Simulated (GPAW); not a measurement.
NaTiS2 (P-3m1), S K edge of atom 2, with 3 Ti at 2.50 Å and 3 Na at 2.83 Å (distorted trigonal prismatic, site symmetry 3m). Method: GPAW, LDA, excited-electron core hole (neutral cell), 16-atom cell with 6.7 Å between holes, 5×5×5 k points, dipole transitions, Gaussian full width 0.9 eV up to 4 eV, rising linearly to 3.5 eV at 25 eV.

```xyz
4
Lattice="3.5574 0.0000 0.0000 -1.7787 3.0808 0.0000 0.0000 0.0000 6.7208" Properties=species:S:1:pos:R:3 pbc="T T T"
Ti    0.0000    0.0000    0.0000
S     0.0000    2.0539    1.4185
S     1.7787    1.0269    5.3023
Na    0.0000    0.0000    3.3604
```

Energy from the lowest empty level; a common scale on which the isotropic spectrum has a mean of 1 over the first 20 eV.

| E (eV) | curve 1 | curve 2 |
| --- | --- | --- |
| -2.0 | 0.00 | 0.00 |
| -1.5 | 0.00 | 0.00 |
| -1.0 | 0.00 | 0.00 |
| -0.5 | 0.07 | 0.08 |
| 0.0 | 0.32 | 0.46 |
| 0.5 | 0.56 | 0.85 |
| 1.0 | 0.51 | 0.78 |
| 1.5 | 0.48 | 1.06 |
| 2.0 | 0.92 | 1.56 |
| 2.5 | 1.04 | 0.89 |
| 3.0 | 0.77 | 0.26 |
| 3.5 | 1.46 | 0.29 |
| 4.0 | 2.13 | 0.59 |
| 4.5 | 1.57 | 0.78 |
| 5.0 | 1.22 | 0.93 |
| 5.5 | 1.10 | 1.19 |
| 6.0 | 0.98 | 1.31 |
| 6.5 | 0.90 | 1.36 |
| 7.0 | 0.87 | 1.45 |
| 7.5 | 0.93 | 1.60 |
| 8.0 | 1.04 | 1.72 |
| 8.5 | 1.11 | 1.73 |
| 9.0 | 1.10 | 1.59 |
| 9.5 | 1.04 | 1.39 |
| 10.0 | 1.01 | 1.18 |
| 10.5 | 1.07 | 0.99 |
| 11.0 | 1.21 | 0.84 |
| 11.5 | 1.38 | 0.74 |
| 12.0 | 1.53 | 0.70 |
| 12.5 | 1.56 | 0.72 |
| 13.0 | 1.44 | 0.77 |
| 13.5 | 1.19 | 0.82 |
| 14.0 | 0.93 | 0.87 |
| 14.5 | 0.73 | 0.90 |
| 15.0 | 0.64 | 0.91 |
| 15.5 | 0.62 | 0.91 |
| 16.0 | 0.65 | 0.89 |
| 16.5 | 0.71 | 0.87 |
| 17.0 | 0.79 | 0.87 |
| 17.5 | 0.86 | 0.87 |
| 18.0 | 0.92 | 0.88 |
| 18.5 | 0.95 | 0.92 |
| 19.0 | 0.95 | 0.96 |
| 19.5 | 0.93 | 0.99 |
| 20.0 | 0.90 | 1.00 |
| 20.5 | 0.89 | 0.96 |
| 21.0 | 0.88 | 0.90 |
| 21.5 | 0.88 | 0.83 |
| 22.0 | 0.87 | 0.77 |
| 22.5 | 0.84 | 0.73 |
| 23.0 | 0.80 | 0.70 |
| 23.5 | 0.76 | 0.70 |
| 24.0 | 0.73 | 0.71 |
| 24.5 | 0.70 | 0.72 |
| 25.0 | 0.68 | 0.74 |
| 25.5 | 0.67 | 0.75 |
| 26.0 | 0.67 | 0.75 |
| 26.5 | 0.68 | 0.75 |
| 27.0 | 0.68 | 0.73 |
| 27.5 | 0.69 | 0.72 |
| 28.0 | 0.69 | 0.71 |
| 28.5 | 0.70 | 0.71 |
| 29.0 | 0.71 | 0.74 |
| 29.5 | 0.73 | 0.78 |
| 30.0 | 0.76 | 0.86 |
| 30.5 | 0.80 | 0.96 |
| 31.0 | 0.86 | 1.07 |
| 31.5 | 0.92 | 1.19 |
| 32.0 | 0.99 | 1.30 |

Q: The curves are for the electric vector along different Cartesian axes of the cell as given, averaged over the symmetry-equivalent atoms. Which is which?

Curve 1: along z (c), main maxima 0.7 eV (0.58), 4.0 eV (2.13), 8.7 eV (1.11) and 12.4 eV (1.57). Curve 2: along x (⊥ c) (the other in-plane axis gives the same curve within 3 %), main maxima 0.6 eV (0.86), 2.0 eV (1.56), 8.3 eV (1.75) and 19.8 eV (1.00). A K edge sees empty p states; the first features are S p mixed into the empty d states of the Ti neighbours, and the broad ones above probably into the cations' higher empty bands. Each direction probes the empty orbitals that point along it. The primitive cell holds an odd number of electrons, so a spin-paired run has to come out metallic; that is right for a metal, but some such compounds are magnetic or distorted insulators. The structure is a computed Materials Project entry and may be a hypothetical form.

Measured cost of the runs behind these results (GPAW, LDA, NaTiS2, cutoff 500 eV), all on 4 MPI ranks of Arm Neoverse V2, shared host:

| run | atoms | k-mesh | spectrum's k-mesh | empty bands | core hole | wall time |
| --- | --- | --- | --- | --- | --- | --- |
| SCF | 4 | 8×8×4 | – | – | – | 21 s |
| core-level spectrum | 16 | 4×4×4 | 5×5×5 | 198 | XCH | 20 min |

[Banner, clock and machine lines of the logs are left out without a mark of their own.]

[Logs are printed without paths, hosts, clocks, repeated set-up lines and the standing remarks that a program may print on its own settings, such as how far it seeks lower states.]

[Hosts, paths, dates, database ids (printed as entryN), source tags and the programs' standing remarks are cut or masked in the printed files.]

[Lists of maxima count a maximum above −3 eV only where it reaches 4 % of the highest in the window and stands out from its surroundings by 2 % of it (1.5 % where it reaches 55 %); shoulders and weaker maxima are passed over, and of the rest the first, up to two pre-edge ones and the few strongest are named.]
